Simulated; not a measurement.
# Effective band structure of LaAl2 after a short run at 300 K, part 2 of 3

Aim: the bands of LaAl2 after a short run at 300 K unfolded onto the small cell's zone, to see what atomic motion does to them. Spin–orbit coupling is left out of the bands unless a step names it.

DFT, LDA+U, plane-wave PAW, default files, scalar-relativistic.

So far. Step 2 (Dynamics at 300 K): Mean square displacement at the end: La 0.018 Å², Al 0.016 Å².

### 3. Unfolding onto the small cell

The supercell folds the bands of 4 small cells together. Projecting each state on the small cell's wave vectors undoes that and gives the initial-state part of what angle-resolved photoemission maps, without matrix elements.

Input file input.yaml:

```yaml
crystal:
  lattice:
    - [8.1289284352, 0.0, 0.0]
    - [0.0, 8.1289284352, 0.0]
    - [0.0, 0.0, 8.1289284352]
  atoms:
    - { symbol: La, position: [0.7498496964, 0.7474056941, 0.7394688757] }
    - { symbol: La, position: [0.2668105277, 0.2480573551, 0.7596850536] }
    - { symbol: La, position: [0.2532095821, 0.7515021821, 0.2472762519] }
    - { symbol: La, position: [0.7606404261, 0.2555790189, 0.2529358161] }
    - { symbol: La, position: [0.5107711946, 0.4810283208, 0.476118371] }
    - { symbol: La, position: [0.0147302217, 0.0040735198, 0.509363634] }
    - { symbol: La, position: [0.0146354485, 0.4974777732, 0.0192900515] }
    - { symbol: La, position: [0.508516056, 0.0107948136, 0.0111627394] }
    - { symbol: Al, position: [0.3854032834, 0.3703826559, 0.1228225137] }
    - { symbol: Al, position: [0.8809813856, 0.8563042273, 0.1120425846] }
    - { symbol: Al, position: [0.8946009682, 0.3638868456, 0.636078352] }
    - { symbol: Al, position: [0.3789939226, 0.8714417368, 0.6305734587] }
    - { symbol: Al, position: [0.371539601, 0.1062414998, 0.3878855769] }
    - { symbol: Al, position: [0.8735428848, 0.6277767229, 0.3837588887] }
    - { symbol: Al, position: [0.8794667374, 0.1234387559, 0.8825846837] }
    - { symbol: Al, position: [0.3763675718, 0.6225095723, 0.8969027081] }
    - { symbol: Al, position: [0.1523690095, 0.3656406974, 0.3802302997] }
    - { symbol: Al, position: [0.6218445123, 0.875616209, 0.3694802054] }
    - { symbol: Al, position: [0.6324978589, 0.3651479197, 0.867113203] }
    - { symbol: Al, position: [0.1323571637, 0.8782858318, 0.8806625418] }
    - { symbol: Al, position: [0.128933039, 0.1345117771, 0.1419726012] }
    - { symbol: Al, position: [0.6395554482, 0.6237576114, 0.1215910451] }
    - { symbol: Al, position: [0.6409739561, 0.1127617799, 0.6255131503] }
    - { symbol: Al, position: [0.1321372445, 0.6043417918, 0.6291768004] }
kpoints:
  mp_grid: { grid: [4, 4, 4] }
scf:
  occupations: { method: fermi_dirac, width: 0.05 }
  n_extra_bands: 27
hamiltonian:
  xc: lda
  pseudopotentials: { kind: paw }
  hubbard: [{ species: La, l: f, u_eff: 6 }]
output:
  forces: true
  stress: true
  dos:
    projected:
      site_lists:
        La: [0, 1, 2, 3, 4, 5, 6, 7]
        Al: [8, 9, 10, 11, 12, 13, 14, 15, 16, 17, 18, 19, 20, 21, 22, 23]
    de: 0.05
    e_range: [-30, 12]
    method: { smearing: { sigma: 0.1, scheme: gaussian } }
  eigenstates:
    kpoints:
      - [0.0, 0.0, 0.0]
      - [0.0, 0.1, 0.0]
      - [0.0, 0.2, 0.0]
      - [0.0, 0.3, 0.0]
      - [0.0, 0.4, 0.0]
      - [0.0, 0.5, 0.0]
      # [... 33 more points ...]
      - [0.25, 0.0, 0.0]
      - [0.125, 0.0, 0.0]
    e_range: [-9.0, 4.0]
    unfold: { supercell_matrix: [[-1, 1, 1], [1, -1, 1], [1, 1, -1]] }
```

Started as:

```bash
> dft run input.yaml --threads 4 --pin off --max-ram 10240MiB --backend cpu --events-out ev --progress --plain --runs-dir out
```

Numbers of over 12 decimals in the logs are rounded to 6 here.

The log of the run:

```text
[...]
Crystal: 24 atoms, lattice volume = 537.155 Å³
Basis set: ecut = 420 eV, 10443 PW (Γ)
Bands: 95, of which v1, the nominal top of the filled ones, is band 68 counted from 1 (67 counted from 0)
Symmetry: 1 space group operations
[...]
k-points: 36 of 64 (time reversal used)
[...]
SCF iter   1: F=—  HF=-56825.983626 eV  |F-HF|=—  |Δ(HF+E_count)|=         —  Δρ=2.38e-2  dr2=6.21e0  ethr=3.10e-3  ⟨swp⟩=6.9  Hψ=17959  notcnv=0  defer=90
[...]
SCF iter   8: F=-56823.721272 eV  HF=-56823.721272 eV  |F-HF|=5.06e-9  |Δ(HF+E_count)|=   1.34e-8  Δρ=7.79e-7  dr2=7.43e-9  ethr=7.35e-11  ⟨swp⟩=15.3  Hψ=19435  notcnv=0
SCF 1 converged in 8 iterations: F = -56823.721272 eV  dr2 = 7.43e-9
[...]
NSCF: frozen V_eff on 41 k-points
SCF converged after 8 iterations
Free energy (F): -56823.721272 eV
[...]
Internal energy: -56823.572301 eV  (E = F + TS)
E sigma→0 (E₀):  -56823.646786 eV
Entropy (-TS):   -0.148971 eV (-6.207 meV/atom)
Fermi energy:    9.735113 eV
[...]
--- Forces (eV/Å), atoms counted from 1 ---
  atom   1  La     0.09752693    -0.27316332     0.44489747
  atom   2  La    -0.19386428    -0.11546839    -0.14181254
  atom   3  La    -0.02419108    -0.09033776     0.40767077
  atom   4  La     0.04582377    -0.31188056     0.11654354
  atom   5  La     0.11862157     0.43314740     0.92698837
  atom   6  La    -0.41928149    -0.50033915    -0.16179368
  atom   7  La    -0.26434822    -0.05512601    -0.64601109
  atom   8  La     0.00646811    -0.53583559    -0.25060128
  atom   9  Al    -0.00336737     0.03613191     0.08969583
  atom  10  Al    -0.03145683     0.60541042     0.39582018
  atom  11  Al    -0.26917495     0.22823763    -0.14845983
  atom  12  Al     0.06335677    -0.27449190     0.10090591
  atom  13  Al     0.39536803     0.36114932    -0.22277913
  atom  14  Al     0.38059841    -0.04819137    -0.12627518
  atom  15  Al     0.19218730    -0.13218768    -0.01546091
  atom  16  Al     0.23144349     0.14888182    -0.69768616
  atom  17  Al    -0.58896372     0.25586448     0.19359638
  atom  18  Al     0.38056104    -0.17271834     0.15486051
  atom  19  Al     0.16856337     0.38289627     0.18213558
  atom  20  Al    -0.01712066    -0.15509773    -0.07805856
  atom  21  Al     0.07185335    -0.51377568    -0.46794777
  atom  22  Al    -0.26731994    -0.02872021    -0.10868161
  atom  23  Al    -0.23956054     0.23537461    -0.00534447
  atom  24  Al     0.16626981     0.52023128     0.05779361
  max |Σ_I F_I| component: 8.55e-6 eV/Å
--- Stress (GPa, compression-positive) ---
       -1.578747      -0.044298      -0.001257
       -0.044298      -1.598819       0.025832
       -0.001257       0.025832      -1.673366
  P = ⅓ Tr σ = -1.6170 GPa (-16.170 kbar)
--- Band table (eV; the first three rows and the last of 36) ---
  k-point 0: bands = [... 64 lower, 9.3056, 9.3979, 10.0003, 10.0459, 10.0693, 10.0860, 10.1068, 10.1391, ... 23 higher]
  k-point 1: bands = [... 64 lower, 9.1781, 9.3656, 9.4384, 9.4879, 9.6775, 9.8084, 9.8410, 9.8814, ... 23 higher]
  k-point 2: bands = [... 64 lower, 8.9137, 8.9438, 9.4396, 9.4870, 9.6872, 9.8265, 9.8757, 9.9472, ... 23 higher]
  k-point 35: bands = [... 64 lower, 9.6399, 9.6962, 9.7492, 9.8084, 9.8669, 9.8970, 9.9624, 10.1082, ... 23 higher]
Occupation matrices written to <dir>
```

The job ended after 1.8 min (4 threads of INTEL XEON PLATINUM 8581C at 2.10GHz (Emerald Rapids), shared host; peak memory 5.4 GiB; 6.9 min of CPU time).

This step gave:

- free energy: -56823.7213 eV
- energy at zero smearing: -56823.6468 eV
- smearing term TS: 0.1490 eV
- Fermi energy: 9.735 eV
- pressure: -1.617 GPa
- zero of energy: Fermi level
- share of occupied states in no projected shell: 0.0034 of the occupied states in the window
- DOS at the Fermi level: 18.95 states/eV/cell

A(k,E), total over k along the path and E. Zero: Fermi level.

Values in eV⁻¹, 12 rows by 16 columns, each cell a mean:
```
2.40 3.52 2.50 0.43 0.89 1.64 1.53 2.02 2.62 2.38 2.84 2.73 2.65 1.90 2.05 0.77
1.00 0.79 1.71 1.63 1.72 1.76 1.47 1.75 0.99 1.00 1.17 2.06 2.05 1.95 1.90 1.43
0.30 0.27 0.83 3.35 3.27 3.01 2.71 0.81 0.27 0.31 0.33 1.04 1.57 2.44 2.52 3.74
0.25 0.87 2.16 2.27 2.36 1.53 1.44 1.55 0.34 0.25 0.94 2.05 1.58 1.43 2.03 2.25
1.56 2.19 1.58 0.64 0.69 2.08 2.56 2.43 2.20 1.52 2.73 1.68 1.76 2.40 1.85 0.47
4.05 2.74 1.46 1.56 1.65 1.04 0.67 1.56 3.34 4.09 1.96 1.04 1.09 0.75 0.98 1.76
2.50 1.92 2.32 2.15 1.60 0.96 0.63 1.09 2.06 2.54 1.90 1.41 0.88 0.74 0.82 1.76
0.48 0.58 0.24 0.22 0.49 1.03 1.34 1.06 0.84 0.44 0.86 0.98 1.27 1.24 1.19 0.37
0.08 0.54 0.46 0.11 0.12 0.16 0.35 0.79 0.13 0.08 0.44 0.54 0.20 0.20 0.15 0.11
0.07 0.10 0.58 0.96 1.04 1.06 0.80 0.19 0.08 0.07 0.10 0.54 0.92 0.98 1.15 1.03
0.08 0.15 0.68 0.90 0.84 0.82 0.86 0.39 0.09 0.08 0.15 0.71 0.90 0.86 0.72 0.85
0.78 0.80 0.31 0.08 0.07 0.07 0.11 0.59 0.81 0.78 0.79 0.27 0.08 0.07 0.07 0.07
```
Columns: k along the path (Å⁻¹) from 0 to 3.47 (not evenly spaced); rows upwards: E (eV) from -8.7 to 2.90.

Peaks of A(k,E) at the labelled points: for each region the eleven nearest the zero at most, each over 6 % of that point's highest, and the highest may be left out; weight and spread sum the levels within three half widths or 0.3 eV, so near peaks share levels. Peaks of the spectral function, the first 40 of 51 rows:

| point | weight on | E (eV) | A (1/eV) | weight near the peak | rms spread of levels (eV) |
| --- | --- | --- | --- | --- | --- |
| Γ | total | -8.56 | 2.091 | 0.98 | 0 |
| Γ | total | -3.04 | 5.237 | 3.37 | 0.176 |
| Γ | total | -2.4 | 5.347 | 5.132 | 0.234 |
| Γ | total | -1.98 | 6.635 | 4.665 | 0.204 |
| Γ | total | 0.46 | 0.417 | 0.211 | 0.157 |
| Γ | total | 1.48 | 2.142 | 0.952 | 0.058 |
| Γ | total | 2.58 | 5.386 | 2.681 | 0.042 |
| X | total | -6.82 | 3.21 | 1.983 | 0.088 |
| X | total | -3.46 | 2.845 | 1.969 | 0.142 |
| X | total | -2.7 | 3.578 | 2.124 | 0.136 |
| X | total | -0.52 | 3.708 | 1.98 | 0.087 |
| X | total | 0.44 | 6.709 | 4.682 | 0.142 |
| X | total | 2.58 | 0.442 | 0.126 | 0.043 |
| U | total | -6.56 | 2.332 | 1.947 | 0.198 |
| U | total | -4.24 | 2.112 | 0.994 | 0.086 |
| U | total | -3.66 | 1.988 | 1.106 | 0.124 |
| U | total | -2.26 | 2.283 | 1.129 | 0.123 |
| U | total | -1.46 | 2.466 | 1.909 | 0.218 |
| U | total | -1.04 | 3.241 | 2.854 | 0.246 |
| U | total | 0 | 2.285 | 1.04 | 0.144 |
| U | total | 0.7 | 3.853 | 2.949 | 0.175 |
| U | total | 1.34 | 2.499 | 1.255 | 0.208 |
| U | total | 1.84 | 1.944 | 1.07 | 0.15 |
| U | total | 2.92 | 3.179 | 1.885 | 0.124 |
| K | total | -4.22 | 2.13 | 0.975 | 0.081 |
| K | total | -3.7 | 2.001 | 1.105 | 0.12 |
| K | total | -2.22 | 2.171 | 1.115 | 0.132 |
| K | total | -1.46 | 2.538 | 1.917 | 0.194 |
| K | total | -1.08 | 2.948 | 2.796 | 0.242 |
| K | total | 0.04 | 2.588 | 1.87 | 0.203 |
| K | total | 0.44 | 3.022 | 3.709 | 0.306 |
| K | total | 0.76 | 3.981 | 3.046 | 0.209 |
| K | total | 1.24 | 2.581 | 1.841 | 0.187 |
| K | total | 1.76 | 2.06 | 1.007 | 0.114 |
| L | total | -7.28 | 1.963 | 0.991 | 0.056 |
| L | total | -6.28 | 1.614 | 1.007 | 0.125 |
| L | total | -3.98 | 3.148 | 2.005 | 0.117 |
| L | total | -2.8 | 2.164 | 1.005 | 0.045 |
| L | total | -1.7 | 3.753 | 1.994 | 0.071 |
| L | total | -0.1 | 3.726 | 2.651 | 0.143 |

The DOS has structure finer than the step of the table below, so its rows give means over 1 eV, whole bins alone (the curve runs from -19.1 to 2.62 eV). Peaks (eV: height): total -17.0: 46.1, -16.1: 60.4, -1.7: 25.8, 2.4: 24.1; Al 3p -2.3: 10.3, -1.7: 14.7, -0.6: 7.78, 0.0: 7.21; La 5d 0.0: 10.2, 0.6: 13.4, 1.8: 9.71, 2.4: 9.87; Al 3s -7.2: 4.86, -6.3: 4.06, -3.7: 7.27, 2.4: 4.53; La 6s -7.8: 0.991, -4.3: 1.66, -2.3: 1.33, 1.9: 0.950.

* holds the states left over by the projection beside any projected weight of its own. DOS against E, zero at the Fermi level; means over each step; 7 of 8 lines; values in states/eV/cell:

| E (eV) | total | Al 3p | La 5d | Al 3s | La 6s | La 6p* | La 4f |
| --- | --- | --- | --- | --- | --- | --- | --- |
| -18 | 0.00630 | 2.9e-4 | 9.5e-5 | 5.7e-5 | 2.0e-5 | 0 | 3.1e-6 |
| -17 | 25.0 | 1.19 | 0.272 | 0.199 | 0.150 | 0 | 0.0113 |
| -16 | 23.0 | 0.353 | 0.244 | 0.0405 | 0.121 | 0 | 0.00934 |
| -15 | 0 | 0 | 0 | 0 | 0 | 0 | 0 |
| -14 | 0 | 0 | 0 | 0 | 0 | 0 | 0 |
| -13 | 0 | 0 | 0 | 0 | 0 | 0 | 0 |
| -12 | 0 | 0 | 0 | 0 | 0 | 0 | 0 |
| -11 | 0 | 0 | 0 | 0 | 0 | 0 | 0 |
| -10 | 0 | 0 | 0 | 0 | 0 | 0 | 0 |
| -9 | 0.0439 | 0.00161 | 1.5e-4 | 0.0241 | 0.0177 | 3.4e-4 | 6.5e-5 |
| -8 | 2.72 | 0.572 | 0.0818 | 1.39 | 0.579 | 0.103 | 0.00352 |
| -7 | 6.26 | 2.15 | 0.722 | 2.84 | 0.239 | 0.307 | 0.00540 |
| -6 | 5.62 | 2.49 | 0.906 | 1.89 | 0.181 | 0.130 | 0.0165 |
| -5 | 1.32 | 0.630 | 0.218 | 0.409 | 0.0369 | 0.0225 | 0.00694 |
| -4 | 13.8 | 4.71 | 3.12 | 4.64 | 0.865 | 0.440 | 0.0630 |
| -3 | 4.46 | 2.09 | 0.924 | 1.06 | 0.231 | 0.134 | 0.0278 |
| -2 | 17.5 | 10.1 | 5.40 | 0.685 | 0.762 | 0.485 | 0.124 |
| -1 | 14.4 | 6.65 | 5.99 | 0.932 | 0.274 | 0.387 | 0.185 |
| 0 | 12.8 | 3.97 | 7.22 | 0.595 | 0.383 | 0.495 | 0.176 |
| 1 | 14.2 | 3.22 | 8.24 | 1.08 | 0.399 | 0.694 | 0.608 |
| 2 | 17.7 | 4.31 | 7.69 | 2.33 | 0.671 | 1.25 | 1.45 |

Sums over each group's atoms; a table of it gives point samples, which can step over narrow peaks. Table of DOS of the group by E, zero at the Fermi level; values in states/eV:

| E (eV) | Al: Al 3p | La: La 5d | Al: Al 3s | La: La 6s | La: La 4f | La: La 5p |
| --- | --- | --- | --- | --- | --- | --- |
| -18 | 0 | 0 | 0 | 0 | 0 | 0 |
| -17 | 2.06 | 0.488 | 0.419 | 0.129 | 0.0144 | 37.4 |
| -16 | 0.404 | 0.481 | 0.0217 | 0.0317 | 0.0121 | 39.7 |
| -15 | 0 | 0 | 0 | 0 | 0 | 0 |
| -14 | 0 | 0 | 0 | 0 | 0 | 0 |
| -13 | 0 | 0 | 0 | 0 | 0 | 0 |
| -12 | 0 | 0 | 0 | 0 | 0 | 0 |
| -11 | 0 | 0 | 0 | 0 | 0 | 0 |
| -10 | 0 | 0 | 0 | 0 | 0 | 0 |
| -9 | 0 | 0 | 8.4e-5 | 6.6e-5 | 0 | 0 |
| -8 | 0.407 | 0.0484 | 1.07 | 0.500 | 0.00283 | 0 |
| -7 | 2.29 | 0.799 | 3.04 | 0.146 | 0.00454 | 0 |
| -6 | 1.67 | 0.531 | 1.22 | 0.169 | 0.0121 | 0 |
| -5 | 0.551 | 0.122 | 0.337 | 0.0276 | 0.00716 | 0 |
| -4 | 4.97 | 3.58 | 4.94 | 0.936 | 0.0612 | 0 |
| -3 | 1.24 | 0.713 | 0.955 | 0.205 | 0.0232 | 0 |
| -2 | 8.16 | 4.33 | 0.591 | 0.541 | 0.0904 | 0 |
| -1 | 4.69 | 4.44 | 0.931 | 0.258 | 0.134 | 0 |
| 0 | 6.31 | 9.04 | 0.622 | 0.515 | 0.222 | 0 |
| 1 | 2.45 | 5.23 | 0.632 | 0.172 | 0.425 | 0 |
| 2 | 3.99 | 6.62 | 1.61 | 0.820 | 1.21 | 0 |

Simulated valence spectra by photon energy, shown to 13 eV, since a deeper line would dwarf them at some energies; the 100 % can be that line's tail at the edge; this run's widths, added to any smearing of the DOS itself: Gaussian 0.3 eV, Lorentzian 0.1 eV plus 0.08 an eV of depth. Intensity against binding energy, zero at the Fermi level; values in % of the maximum within 13 eV:

| binding energy (eV) | 21.2 eV | 40.8 eV | 1486.7 eV | 5414.7 eV | 8047.8 eV |
| --- | --- | --- | --- | --- | --- |
| -1.0 | 1.98 | 2.45 | 3.30 | 4.91 | 5.18 |
| -0.5 | 4.49 | 4.78 | 5.82 | 7.27 | 7.26 |
| 0.0 | 54.7 | 49.2 | 53.2 | 49.1 | 42.9 |
| 0.5 | 93.5 | 86.4 | 92.7 | 84.3 | 73.1 |
| 1.0 | 79.4 | 76.5 | 81.2 | 74.7 | 65.5 |
| 1.5 | 94.8 | 94.6 | 95.1 | 85.4 | 74.4 |
| 2.0 | 74.0 | 76.7 | 78.0 | 75.0 | 68.7 |
| 2.5 | 37.6 | 42.1 | 44.8 | 48.0 | 46.8 |
| 3.0 | 20.7 | 25.9 | 31.9 | 38.1 | 38.5 |
| 3.5 | 40.0 | 49.8 | 65.0 | 76.7 | 76.3 |
| 4.0 | 45.3 | 56.9 | 74.8 | 91.0 | 92.5 |
| 4.5 | 17.9 | 25.2 | 33.9 | 45.1 | 47.6 |
| 5.0 | 8.32 | 12.7 | 17.4 | 24.1 | 25.5 |
| 5.5 | 10.4 | 16.0 | 21.6 | 29.2 | 30.4 |
| 6.0 | 13.6 | 21.3 | 29.0 | 38.8 | 40.4 |
| 6.5 | 14.9 | 23.8 | 33.1 | 44.7 | 46.7 |
| 7.0 | 12.8 | 23.0 | 34.3 | 48.8 | 51.9 |
| 7.5 | 8.70 | 18.5 | 29.9 | 46.4 | 51.0 |
| 8.0 | 4.37 | 11.4 | 20.2 | 35.2 | 39.9 |
| 8.5 | 2.15 | 6.85 | 13.1 | 25.4 | 29.2 |
| 9.0 | 1.17 | 4.83 | 9.77 | 20.6 | 23.7 |
| 9.5 | 0.774 | 4.34 | 9.21 | 20.6 | 23.7 |
| 10.0 | 0.570 | 4.42 | 9.70 | 22.4 | 25.9 |
| 10.5 | 0.446 | 4.79 | 10.8 | 25.4 | 29.4 |
| 11.0 | 0.362 | 5.41 | 12.4 | 29.7 | 34.4 |
| 11.5 | - | 6.31 | 14.7 | 35.4 | 41.1 |
| 12.0 | - | 7.60 | 17.8 | 43.3 | 50.2 |
| 12.5 | - | 9.43 | 22.3 | 54.3 | 63.1 |

Maxima picked by a test of local sharpness, so broad peaks and shoulders can be missing; peaks within 0.45 eV of a curve's cut are left out. Valence peaks, by row:

| photon energy (eV) | binding energy (eV) | height (% of the maximum within 13 eV) | main shell | its share (%) |
| --- | --- | --- | --- | --- |
| 21.2 | 6.3 | 15.7 | La 5d | 82.85 |
| 21.2 | 3.8 | 52.49 | La 5d | 88.71 |
| 21.2 | 1.65 | 99.57 | La 5d | 97.09 |
| 21.2 | 0.6 | 100 | La 5d | 97.38 |
| 40.8 | 16.5 | 230 | La 5p | 98.42 |
| 40.8 | 6.3 | 24.58 | La 5d | 39.65 |
| 40.8 | 3.8 | 64.55 | La 5d | 53.99 |
| 40.8 | 1.65 | 100 | La 5d | 72.34 |
| 40.8 | 0.65 | 93.6 | La 5d | 77.77 |
| 1487 | 16.5 | 550.5 | La 5p | 99.3 |
| 1487 | 7.1 | 34.76 | Al 3s | 58.5 |
| 1487 | 6.35 | 33.77 | Al 3s | 50.16 |
| 1487 | 3.8 | 84.39 | La 5d | 46.02 |
| 1487 | 1.65 | 100 | La 5d | 80.6 |
| 1487 | 0.65 | 99.94 | La 5d | 81.17 |
| 5415 | 16.5 | 1357 | La 5p | 99.67 |
| 5415 | 7.2 | 50.51 | Al 3s | 57.37 |
| 5415 | 6.35 | 45.06 | Al 3s | 53.19 |
| 5415 | 3.8 | 100 | Al 3s | 52.12 |
| 5415 | 1.7 | 91.03 | La 5d | 72.95 |
| 5415 | 0.65 | 90.84 | La 5d | 73.88 |
| 8048 | 16.5 | 1578 | La 5p | 99.7 |
| 8048 | 7.2 | 54.35 | Al 3s | 56.29 |
| 8048 | 3.8 | 100 | Al 3s | 55.03 |
| 8048 | 1.7 | 80.41 | La 5d | 64.29 |
| 8048 | 0.65 | 78.91 | La 5d | 66.21 |

The intensity has structure finer than the step of the table below, so its rows give means over 1 eV, whole bins alone (the curve runs from -19.1 to 1.43 eV). Peaks (eV: height): Al K-beta -1.7: 99.8; Al L2,3 -7.2: 52.7, -3.8: 99.9.

Shapes are the site's partial DOS without matrix elements, which overweights lines from ligand s bands. The intensity by emission energy less the core level's binding energy, zero at the Fermi level; means over each step; values in % of the unpolarised maximum:

| emission energy less the core level's binding energy (eV) | Al K-beta | Al L2,3 |
| --- | --- | --- |
| -18 | 2.54 | 0.830 |
| -17 | 5.24 | 1.91 |
| -16 | 3.99 | 1.22 |
| -15 | 1.74 | 0.548 |
| -14 | 1.00 | 0.434 |
| -13 | 0.822 | 0.481 |
| -12 | 0.854 | 0.632 |
| -11 | 1.06 | 0.959 |
| -10 | 1.56 | 1.78 |
| -9 | 3.09 | 5.68 |
| -8 | 9.33 | 26.9 |
| -7 | 19.5 | 46.8 |
| -6 | 21.3 | 33.8 |
| -5 | 18.4 | 19.1 |
| -4 | 37.6 | 74.3 |
| -3 | 38.4 | 30.1 |
| -2 | 84.2 | 15.2 |
| -1 | 70.1 | 19.1 |
| 0 | 30.0 | 7.16 |

Shapes are the site's partial DOS without matrix elements, which overweights lines from ligand s bands. Emission peaks, by row:

| line | energy (eV) | height (%) |
| --- | --- | --- |
| Al K-beta | -16.8 | 5.752 |
| Al K-beta | -6.3 | 23.37 |
| Al K-beta | -3.85 | 42.48 |
| Al K-beta | -1.7 | 100 |
| Al L2,3 | -7.2 | 52.81 |
| Al L2,3 | -6.3 | 42.7 |
| Al L2,3 | -3.75 | 100 |
| Al L2,3 | -2.3 | 18.63 |
| Al L2,3 | -0.65 | 23.67 |

The broadened DOS, unweighted empty DOS by E, zero at the Fermi level; read off at these points:

E (eV), broadened DOS, unweighted empty DOS (states/eV/cell) and a bar:
```
    -0.93        0.0 
    -0.82        0.0 
    -0.62        0.0 
    -0.53        0.1 
    -0.33        1.2 ##
    -0.23        2.6 #####
    -0.12        4.7 ########
    -0.03        7.2 ############
     0.07        9.5 ################
     0.17       11.3 ####################
     0.28       12.6 ######################
     0.47       14.4 #########################
     0.57       14.9 ##########################
     0.78       14.0 ########################
     0.88       12.9 ######################
     0.97       12.2 #####################
     1.18       12.9 ######################
     1.27       14.1 ########################
     1.38       15.4 ###########################
     1.57       17.0 #############################
     1.68       17.4 ##############################
     1.88       17.0 #############################
     1.98       16.5 #############################
```

Recipe: projected DOS times atomic cross section and asymmetry factor (linear light, 10° from the polarisation), occupied states only, Fermi edge at 300 K, a Lorentzian width of 0.1 eV growing by 0.08 eV per eV of binding energy, and a resolution of 0.3 eV. Curves are cut 10 eV under the photon energy, above any shell that the free atom's threshold puts out of reach, or at the lower edge of the window: 11.2 eV at 21.2 eV, 19.1 eV at 40.8 eV, 19.1 eV at 1486.7 eV, 19.1 eV at 5414.7 eV and 19.1 eV at 8047.8 eV. A star in tables and legends marks shells that hold the states left over by the projection (0.3 % of the filled ones), a stand-in for orbitals that the files don't project on. Matrix elements of the solid and inelastic losses aren't modelled, nor non-dipole terms, which matter above 3 keV.

How the area divides among the shells (%):

| shell | 21.2 eV | 40.8 eV | 1486.7 eV | 5414.7 eV | 8047.8 eV |
| --- | --- | --- | --- | --- | --- |
| Al 3s | 4.8 | 6.2 | 6.2 | 4.0 | 3.7 |
| Al 3p | 1.3 | 6.3 | 1.1 | 0.2 | 0.1 |
| La 5p | 0.0 | 63.2 | 78.3 | 89.4 | 91.1 |
| La 5d | 93.0 | 23.2 | 13.3 | 5.1 | 3.5 |

Cross sections used, in Mb an electron:

| shell | 21.2 eV | 40.8 eV | 1486.7 eV | 5414.7 eV | 8047.8 eV |
| --- | --- | --- | --- | --- | --- |
| Al 3s | 0.15 | 0.15 | 3.5e-4 | 1.3e-5 | 4.3e-6 |
| Al 3p | 0.070 | 0.10 | 4.0e-5 | 4.4e-7 | 1.0e-7 |
| La 5p | - | 0.55 | 0.0016 | 1.1e-4 | 4.0e-5 |
| La 5d | 3.4 | 0.48 | 6.5e-4 | 1.6e-5 | 4.3e-6 |

At the Fermi level the DOS is 18.95 states/eV a cell, and on the broadened curves La 5d holds 51 % of the total there.

[end of part 2 of 3]

[Logs are printed without paths, hosts, clocks, repeated set-up lines and the standing remarks that a program may print on its own settings, such as how far it seeks lower states.]

[Hosts, paths, dates, database ids (printed as entryN), source tags and the programs' standing remarks are cut or masked in the printed files.]

[Maps of the electrostatic potential energy from the program leave out the sawtooth potential of an applied field or a dipole correction, so their vacuum need not be flat; work functions include it.]
